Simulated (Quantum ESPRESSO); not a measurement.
## TlCrTe2: Hubbard U from linear response

Wanted: U for Cr in TlCrTe2 without fitting to experiment.

Calculated with Quantum ESPRESSO 7.5; functionals named at each step; plane waves, U on orthogonalised atomic orbitals unless named otherwise, collinear spin, no spin–orbit coupling.

## 1. The structure

Symmetry: P-3m1, No. 164, trigonal system. Conventional cell: a = 4.110 Å, b = 4.110 Å, c = 7.949 Å, α = 90.00°, β = 90.00°, γ = 120.00°. Nearest to Cr lie 6 Te at 2.78 Å. Nearest to Tl lie 6 Te at 3.46 Å. Te has 3 Cr at 2.78 Å and 3 Tl at 3.46 Å nearest. Farther neighbours and most contacts between anions are not listed.

Structure file:

```cif
data_structure
_symmetry_space_group_name_H-M 'P 1'
_symmetry_Int_Tables_number 1
_cell_length_a 4.1098
_cell_length_b 4.1098
_cell_length_c 7.9489
_cell_angle_alpha 90.000
_cell_angle_beta 90.000
_cell_angle_gamma 120.000
_cell_volume 116.27
loop_
_atom_site_label
_atom_site_type_symbol
_atom_site_fract_x
_atom_site_fract_y
_atom_site_fract_z
_atom_site_occupancy
Cr1 Cr 0.00000 0.00000 0.50000 1
Tl2 Tl 0.00000 0.00000 0.00000 1
Te3 Te 0.66667 0.33333 0.68330 1
Te4 Te 0.33333 0.66667 0.31670 1
```

The cell comes from a database of computed structures, and need not be the one that the compound takes in experiment.

## 2. The magnetic state

The response depends on the magnetic state, so a state is chosen first, with a typed U.

2 starts were run under PBE with U = 3.32 eV on Cr d, ortho-atomic projectors, Quantum ESPRESSO with GBRV potentials; the lowest per atom is taken, and its run is shown. Energies are taken at zero occupation width.

Input file pw.in:

```
&control
  calculation = 'scf'
  prefix = 'pw'
  outdir = './tmp/'
  pseudo_dir = './pseudo/'
  verbosity = 'low'
/
&system
  ibrav = 0
  nat = 4
  ntyp = 3
  ecutwfc = 45
  ecutrho = 360
  nbnd = 30
  occupations = 'smearing'
  smearing = 'fd'
  degauss = 0.00367493
  nspin = 2
  starting_magnetization(1) = 0.2143
/
&electrons
  conv_thr = 1.0e-08
  electron_maxstep = 120
  mixing_beta = 0.3
  mixing_mode = 'plain'
/
ATOMIC_SPECIES
  Cr 51.9961 Cr.upf
  Tl 204.3800 Tl.upf
  Te 127.6000 Te.upf
CELL_PARAMETERS angstrom
  4.10983299 0.00000000 0.00000000
  -2.05491650 3.55921978 0.00000000
  0.00000000 0.00000000 7.94888338
ATOMIC_POSITIONS crystal
  Cr 0.00000000 0.00000000 0.50000000
  Tl 0.00000000 0.00000000 0.00000000
  Te 0.66666667 0.33333333 0.68330262
  Te 0.33333333 0.66666667 0.31669738
K_POINTS automatic
  6 6 3 0 0 0
HUBBARD {ortho-atomic}
U Cr-3d 3.32
```

Command:

```sh
$ OMP_NUM_THREADS=1 mpirun -n 4 pw.x -nk 4 -in pw.in > pw.out
```

What it wrote:

```text
Program PWSCF v.7.5 starts
[...]
unit-cell volume          =     784.6603 (a.u.)^3
     number of atoms/cell      =            4
[...]
number of electrons       =        39.00
     number of Kohn-Sham states=           30
     kinetic-energy cutoff     =      45.0000  Ry
     charge density cutoff     =     360.0000  Ry
     scf convergence threshold =      1.0E-08
[...]
Exchange-correlation= SLA  PW   PBE  PBE
[...]
Hubbard projectors: ortho-atomic
     Hubbard parameters of DFT+U (Dudarev formulation) in eV:
[...]
atomic species   magnetization
[...]
12 Sym. Ops., with inversion, found
[...]
number of k points=    17  Fermi-Dirac smearing, width (Ry)=  0.0037
[...]
Number of occupied Hubbard levels =    3.4000
     Atomic wfc used for Hubbard projectors are orthogonalized
[...]
iteration #  1     ecut=    45.00 Ry     beta= 0.30
[...]
Number of occupied Hubbard levels =    5.4982
[...]
total energy              =    -372.36701973 Ry
     estimated scf accuracy    <       3.28508290 Ry
     total magnetization       =     3.78 Bohr mag/cell
     absolute magnetization    =     4.21 Bohr mag/cell
     iteration #  2     ecut=    45.00 Ry     beta= 0.30
[...]
total energy              =    -372.38773894 Ry
     estimated scf accuracy    <       7.83005956 Ry
[...]
------ SPIN DOWN ----------
[...]
k = 0.0000-0.5774 0.0000 (  3994 PWs)   bands (ev):
[...]
k = 0.0000-0.5774 0.1723 (  4004 PWs)   bands (ev):
[...]
k = 0.3333 0.5774 0.0000 (  4038 PWs)   bands (ev):
[...]
k = 0.3333 0.5774 0.1723 (  3996 PWs)   bands (ev):
[...]
k = 0.0000 0.1925-0.1723 (  4014 PWs)   bands (ev):
[...]
k = 0.0000 0.3849-0.1723 (  4002 PWs)   bands (ev):
[...]
12.0978  12.7958  13.1506  14.1521  15.7192  15.7255
          k =-0.1667 0.4811-0.1723 (  3995 PWs)   bands (ev):
[...]
-3.4835  -3.0205  -2.6629   1.9707   3.3289   4.3280   5.0561   5.6407
     6.1763   6.7254   8.7260  10.1804  10.5894  11.2021  11.4390  11.9237
    11.9851  12.4549  13.7683  14.4096  15.1166  16.2816
     the Fermi energy is     7.8486 ev
!    total energy              =    -373.41256231 Ry
     estimated scf accuracy    <          4.9E-09 Ry
     smearing contrib. (-TS)   =      -0.00085044 Ry
     internal energy E=F+TS    =    -373.41171187 Ry
     The total energy is F=E-TS. E is the sum of the following terms:
     one-electron contribution =    -165.02495993 Ry
     hartree contribution      =     101.35395722 Ry
     xc contribution           =    -113.64762632 Ry
     ewald contribution        =    -196.19706883 Ry
     Hubbard energy            =       0.10398599 Ry
     total magnetization       =     3.14 Bohr mag/cell
     absolute magnetization    =     4.64 Bohr mag/cell
     convergence has been achieved in  13 iterations
=------------------------------------------------------------------------------=
   JOB DONE.
=------------------------------------------------------------------------------=
```

It took 38 s on 4 MPI ranks of Arm Neoverse V1, shared host; peak memory 0.73 GiB.

| start | atoms | final state | energy (meV an atom) |
| --- | --- | --- | --- |
| parallel + | 4 | ferromagnetic | 0.0 |
| compensated q=(0,1/2,0) +− | 8 | antiferromagnetic | 18.1 |

Spin moment in the sphere by atom:

| atom | spin moment in the sphere (μB) |
| --- | --- |
| Cr1 | 3.57 |
| Tl2 | -0.03 |
| Te3 | -0.21 |
| Te4 | -0.21 |

## 3. Reference state for the response (PBE, q = 0 alone, QE, GBRV)

The response needs a tightly converged ground state with the Hubbard machinery on and a vanishing or chosen U.

The potential files are GBRV's for PBE; pw.x takes the functional from them.

pw.in, as its differences from that of step 2:

```diff
@@ -13,3 +13,3 @@
   ecutrho = 360
-  nbnd = 30
+  nbnd = 31
   occupations = 'smearing'
@@ -18,6 +18,6 @@
   nspin = 2
-  starting_magnetization(1) = 0.2143
+  starting_magnetization(1) = 0.2786
 /
 &electrons
-  conv_thr = 1.0e-08
+  conv_thr = 1.0e-11
   electron_maxstep = 120
@@ -40,4 +40,4 @@
 K_POINTS automatic
-  6 6 3 0 0 0
+  5 5 2 0 0 0
 HUBBARD {ortho-atomic}
-U Cr-3d 3.32
+U Cr-3d 1e-08
```

What it wrote:

```text
[banner, memory and clock lines left out]
Program PWSCF v.7.5 starts
[...]
unit-cell volume          =     784.6603 (a.u.)^3
     number of atoms/cell      =            4
[...]
number of electrons       =        39.00
     number of Kohn-Sham states=           31
     kinetic-energy cutoff     =      45.0000  Ry
     charge density cutoff     =     360.0000  Ry
     scf convergence threshold =      1.0E-11
[...]
Exchange-correlation= SLA  PW   PBE  PBE
[...]
Hubbard projectors: ortho-atomic
     Hubbard parameters of DFT+U (Dudarev formulation) in eV:
[...]
atomic species   magnetization
[...]
12 Sym. Ops., with inversion, found
[...]
number of k points=    10  Fermi-Dirac smearing, width (Ry)=  0.0037
[...]
Number of occupied Hubbard levels =    3.4000
     Atomic wfc used for Hubbard projectors are orthogonalized
[...]
iteration #  1     ecut=    45.00 Ry     beta= 0.30
[...]
Number of occupied Hubbard levels =    6.4504
[...]
total energy              =    -371.39835922 Ry
     estimated scf accuracy    <       5.59298586 Ry
     total magnetization       =     2.76 Bohr mag/cell
     absolute magnetization    =     3.10 Bohr mag/cell
     iteration #  2     ecut=    45.00 Ry     beta= 0.30
[...]
total energy              =    -372.24139215 Ry
     estimated scf accuracy    <      19.00499945 Ry
[...]
k = 0.0000 0.2309 0.0000 (  4014 PWs)   bands (ev):
[...]
11.6193  12.3247  12.4891  13.7689  14.6659  14.7523  15.3053
          k = 0.0000 0.2309-0.2585 (  3984 PWs)   bands (ev):
[...]
k = 0.0000 0.4619 0.0000 (  4006 PWs)   bands (ev):
[...]
k = 0.0000 0.4619-0.2585 (  4006 PWs)   bands (ev):
[...]
------ SPIN DOWN ----------
[...]
k = 0.2000 0.3464 0.0000 (  3982 PWs)   bands (ev):
[...]
k = 0.2000 0.3464-0.2585 (  3998 PWs)   bands (ev):
[...]
k = 0.2000 0.5774 0.0000 (  4014 PWs)   bands (ev):
[...]
11.7178  11.7609  13.1979  14.9142  15.0056  15.5714  15.8738
          k = 0.2000 0.5774-0.2585 (  3992 PWs)   bands (ev):
[...]
-3.5021  -2.7416  -2.7273   2.0250   3.2454   4.3972   4.4564   5.9542
     6.0618   6.3217   8.3599   9.3781   9.4577   9.7517  10.0362  10.4113
    11.0107  11.3421  13.8595  14.3538  16.1538  16.7399  16.8552
     the Fermi energy is     7.8867 ev
!    total energy              =    -373.53177762 Ry
     estimated scf accuracy    <          2.4E-12 Ry
     smearing contrib. (-TS)   =      -0.00042192 Ry
     internal energy E=F+TS    =    -373.53135570 Ry
     The total energy is F=E-TS. E is the sum of the following terms:
     one-electron contribution =    -164.92827466 Ry
     hartree contribution      =     101.14457668 Ry
     xc contribution           =    -113.55058888 Ry
     ewald contribution        =    -196.19706883 Ry
     Hubbard energy            =       0.00000000 Ry
     total magnetization       =     3.04 Bohr mag/cell
     absolute magnetization    =     3.86 Bohr mag/cell
     convergence has been achieved in  18 iterations
```

Wall time 36 s (4 MPI ranks); peak memory 0.87 GiB; 2.4 min of CPU time.

This step gave:

```yaml
magnetization: 3.04 μB
final_state: ferromagnetic
largest_moment: 3.134 μB
```

## 4. PBE, q = 0 alone, QE, GBRV

The cheapest recipe shifts the site in the one cell. hp.x does this by perturbation theory on a saved ground state with a vanishing U.

Input file hp.in:

```
&inputhp
  prefix = 'pw'
  outdir = './tmp/'
  nq1 = 1, nq2 = 1, nq3 = 1
  conv_thr_chi = 1.0e-06
  iverbosity = 2
/
```

Command:

```sh
$ OMP_NUM_THREADS=1 mpirun -n 4 hp.x -nk 4 -in hp.in > hp.out
```

What it wrote:

```text
[banner, memory and clock lines left out]
Program HP v.7.5 starts
[...]
Calculation of Hubbard parameters using the HP code based on DFPT
[...]
Exchange-correlation= PBE
[...]
unit-cell volume          =      784.6603 (a.u.)^3
     number of atoms/cell      =             4
[...]
Input Hubbard parameters (in eV):
[...]
The grid of q-points ( 1, 1, 1)  (  1 q-points ) :
[...]
Calculation for q #   1 = (   0.0000000   0.0000000   0.0000000 )
[...]
G cutoff =  550.0331  (  90445 G-vectors)     FFT grid: ( 48, 48, 96)
     G cutoff =  275.0166  (  32093 G-vectors)  smooth grid: ( 36, 36, 72)
[...]
Atomic wfc used for the projector on the Hubbard manifold are orthogonalized
[...]
atom #  1   q point #   1   iter #   1
[...]
chi:   1  -0.5311123050
[...]
atom #  1   q point #   1   iter #   2
[...]
chi:   1   0.5956968715   residue:    1.1268091765
[...]
atom #  1   q point #   1   iter #   3
[...]
chi:   1  -0.0714541862   residue:    0.6671510577
[...]
atom #  1   q point #   1   iter #   4
[...]
chi:   1  -0.1311121469   residue:    0.0596579608
[...]
atom #  1   q point #   1   iter #   5
[...]
chi:   1  -0.1253754727   residue:    0.0057366742
[...]
atom #  1   q point #   1   iter #   6
[...]
chi:   1  -0.1246167545   residue:    0.0007587183
[...]
chi:   1  -0.1253042712   residue:    0.0006875167
[...]
atom #  1   q point #   1   iter #  12
[...]
chi:   1  -0.1254345490   residue:    0.0000034602
[...]
atom #  1   q point #   1   iter #  13
[...]
chi:   1  -0.1254358785   residue:    0.0000013295
[...]
atom #  1   q point #   1   iter #  14
[...]
chi:   1  -0.1254353264   residue:    0.0000005520
[...]
CONVERGENCE HAS BEEN REACHED
[...]
q #   1 =  0.000000000   0.000000000   0.000000000
     Post-processing calculation of Hubbard parameters ...
[...]
```

The job ended after 2 min (4 MPI ranks; peak memory 0.96 GiB; 8 min of CPU time).

Site by site:

| site | electrons | χ₀ (1/eV) | χ (1/eV) | U (eV) |
| --- | --- | --- | --- | --- |
| Cr (site 1 of hp.x) | 4.553 | -0.5311 | -0.1254 | 6.09 |

For Cr the on-site elements alone give 1/χ₀ − 1/χ = 6.09 eV, and the program reports 6.09 eV from the full matrices.

Hubbard_parameters.dat:

```text
=-------------------------------------------------------------------------------=

                                 Hubbard U parameters:

       site n.  type  label  spin  new_type  new_label  manifold  Hubbard U (eV)
         1        1   Cr       1      1         Cr         3d       6.0894

  =-------------------------------------------------------------------------------=

          chi0 matrix :
   -0.531112

          chi matrix :
   -0.125435

        chi0^{-1} matrix :
   -1.882841

        chi^{-1} matrix :
   -7.972236

         Hubbard matrix :
    6.089395
```

U on Cr is 6.09 eV. All images of the site are shifted together here, so the value is not converged.

The response is measured on a state that is ferromagnetic, 3.1 μB.

## 5. SCF at the computed U (PBE+U (6.09 eV, computed), QE, GBRV)

A last run at the computed value shows what it does to the state.

pw.in, as its differences from that of step 3:

```diff
@@ -21,3 +21,3 @@
 &electrons
-  conv_thr = 1.0e-11
+  conv_thr = 1.0e-08
   electron_maxstep = 120
@@ -42,2 +42,2 @@
 HUBBARD {ortho-atomic}
-U Cr-3d 1e-08
+U Cr-3d 6.09
```

Command:

```sh
$ OMP_NUM_THREADS=1 mpirun -n 4 pw.x -nk 4 -in pw.in > pw.out
```

What it wrote:

```text
[banner, memory and clock lines left out]
Program PWSCF v.7.5 starts
[...]
unit-cell volume          =     784.6603 (a.u.)^3
     number of atoms/cell      =            4
[...]
number of electrons       =        39.00
     number of Kohn-Sham states=           31
     kinetic-energy cutoff     =      45.0000  Ry
     charge density cutoff     =     360.0000  Ry
[...]
The total energy is F=E-TS. E is the sum of the following terms:
     one-electron contribution =    -165.30775104 Ry
     hartree contribution      =     101.75205306 Ry
     xc contribution           =    -113.73421454 Ry
     ewald contribution        =    -196.19706883 Ry
     Hubbard energy            =       0.15320474 Ry
     total magnetization       =     3.10 Bohr mag/cell
     absolute magnetization    =     5.22 Bohr mag/cell
     convergence has been achieved in  14 iterations
[key lines of the parts left out:]
!    total energy              =    -373.33450478 Ry
the Fermi energy is     7.7052 ev
```

It took 28 s on 4 MPI ranks; peak memory 0.87 GiB.

Read from the output:

| Property | Result |
| --- | --- |
| magnetization | 3.1 μB |
| final state | ferromagnetic |
| largest moment | 3.834 μB |

## 6. Reference state for the response (PBE, q-mesh 2×2×1, QE, GBRV)

The response needs a tightly converged ground state with the Hubbard machinery on and a vanishing or chosen U.

pw.in, as its differences from that of step 5:

```diff
@@ -21,3 +21,3 @@
 &electrons
-  conv_thr = 1.0e-08
+  conv_thr = 1.0e-11
   electron_maxstep = 120
@@ -40,4 +40,4 @@
 K_POINTS automatic
-  5 5 2 0 0 0
+  6 6 2 0 0 0
 HUBBARD {ortho-atomic}
-U Cr-3d 6.09
+U Cr-3d 1e-08
```

What it wrote:

```text
[banner, memory and clock lines left out]
Program PWSCF v.7.5 starts
[...]
unit-cell volume          =     784.6603 (a.u.)^3
     number of atoms/cell      =            4
[...]
number of electrons       =        39.00
     number of Kohn-Sham states=           31
     kinetic-energy cutoff     =      45.0000  Ry
     charge density cutoff     =     360.0000  Ry
[...]
The total energy is F=E-TS. E is the sum of the following terms:
     one-electron contribution =    -164.94270788 Ry
     hartree contribution      =     101.15705505 Ry
     xc contribution           =    -113.54915782 Ry
     ewald contribution        =    -196.19706883 Ry
     Hubbard energy            =       0.00000000 Ry
     total magnetization       =     3.06 Bohr mag/cell
     absolute magnetization    =     3.84 Bohr mag/cell
     convergence has been achieved in  18 iterations
[key lines of the parts left out:]
!    total energy              =    -373.53242346 Ry
the Fermi energy is     7.8876 ev
```

It took 44 s on 4 MPI ranks; peak memory 0.89 GiB.

Read from the output:

- magnetization: 3.06 μB
- final state: ferromagnetic
- largest moment: 3.136 μB

## 7. PBE, q-mesh 2×2×1, QE, GBRV

A mesh of wavevectors stands for a supercell in which the shifted site is farther from its images. hp.x does this by perturbation theory on a saved ground state with a vanishing U.

Input file hp.in:

```
&inputhp
  prefix = 'pw'
  outdir = './tmp/'
  nq1 = 2, nq2 = 2, nq3 = 1
  conv_thr_chi = 1.0e-06
  iverbosity = 2
/
```

Command:

```sh
$ OMP_NUM_THREADS=1 mpirun -n 4 hp.x -nk 4 -in hp.in > hp.out
```

What it wrote:

```text
[banner, memory and clock lines left out]
Program HP v.7.5 starts
[...]
Calculation of Hubbard parameters using the HP code based on DFPT
[...]
Exchange-correlation= PBE
[...]
unit-cell volume          =      784.6603 (a.u.)^3
     number of atoms/cell      =             4
[...]
Input Hubbard parameters (in eV):
[...]
The grid of q-points ( 2, 2, 1)  (  2 q-points ) :
[...]
Calculation for q #   1 = (   0.0000000   0.0000000   0.0000000 )
[...]
G cutoff =  550.0331  (  90445 G-vectors)     FFT grid: ( 48, 48, 96)
     G cutoff =  275.0166  (  32093 G-vectors)  smooth grid: ( 36, 36, 72)
[...]
Atomic wfc used for the projector on the Hubbard manifold are orthogonalized
[...]
atom #  1   q point #   1   iter #   1
[...]
chi:   1  -0.5375545474
[...]
atom #  1   q point #   1   iter #   2
[...]
chi:   1   0.6244605123   residue:    1.1620150598
[...]
atom #  1   q point #   1   iter #   3
[...]
chi:   1  -0.0695513159   residue:    0.6940118283
[...]
chi:   1  -0.1321495092   residue:    0.0625981933
[...]
CONVERGENCE HAS BEEN REACHED
[...]
Calculation for q #   2 = (   0.0000000  -0.5773503   0.0000000 )
[...]
unit-cell volume          =     784.6603 (a.u.)^3
     number of atoms/cell      =            4
[...]
number of electrons       =        39.00
     number of Kohn-Sham states=           31
     kinetic-energy cutoff     =      45.0000  Ry
     charge density cutoff     =     360.0000  Ry
     Exchange-correlation= PBE
[...]
Hubbard projectors: ortho-atomic
     Hubbard parameters of DFT+U (Dudarev formulation) in eV:
[...]
atomic species   magnetization
[...]
12 Sym. Ops., with inversion, found
[...]
number of k points=    52  Fermi-Dirac smearing, width (Ry)=  0.0037
[...]
Number of occupied Hubbard levels =    4.5569
     Atomic wfc used for Hubbard projectors are orthogonalized
[...]
G cutoff =  550.0331  (  90445 G-vectors)     FFT grid: ( 48, 48, 96)
     G cutoff =  275.0166  (  32093 G-vectors)  smooth grid: ( 36, 36, 72)
[...]
Atomic wfc used for the projector on the Hubbard manifold are orthogonalized
[...]
chi:   1  -0.6589362741
[...]
atom #  1   q point #   2   iter #  13
      chi:   1  -0.1265157333   residue:    0.0000020799
[...]
atom #  1   q point #   2   iter #  14
      chi:   1  -0.1265164107   residue:    0.0000006774
[...]
CONVERGENCE HAS BEEN REACHED
[...]
q #   1 =  0.000000000   0.000000000   0.000000000
[...]
q #   2 =  0.000000000  -0.577350268   0.000000000
[...]
Post-processing calculation of Hubbard parameters ...
[...]
```

Run time: 8.2 min. Hardware: 4 MPI ranks; peak memory 1 GiB; 33 min of CPU time.

The response of each shell:

| site | electrons | χ₀ (1/eV) | χ (1/eV) | U (eV) |
| --- | --- | --- | --- | --- |
| Cr (site 1 of hp.x) | 4.557 | -0.6286 | -0.1265 | 6.30 |

For Cr the on-site elements alone give 1/χ₀ − 1/χ = 6.31 eV, and the program reports 6.30 eV from the full matrices.

U on Cr is 6.30 eV here against 6.09 eV (+3 %) in the run that differs in the way the response is sampled and in its k-mesh (PBE, q = 0 alone, QE, GBRV), at 3.4 times its CPU time (pw.x runs counted).

The response is measured on a state that is ferromagnetic, 3.1 μB.

(Part 1 of 2 ends here.)

[Logs and program files are shortened in this print: banners, set-up blocks, solver, clock and traceback lines can be left out without a mark of their own.]

[Logs are printed without paths, hosts, clocks, repeated set-up lines and the standing remarks that a program may print on its own settings, such as how far it seeks lower states.]

[Hosts, paths, dates, database ids (printed as entryN), source tags and the programs' standing remarks are cut or masked in the printed files.]

[Where a cell is said to come from a database of computed structures, the database is the Materials Project.]
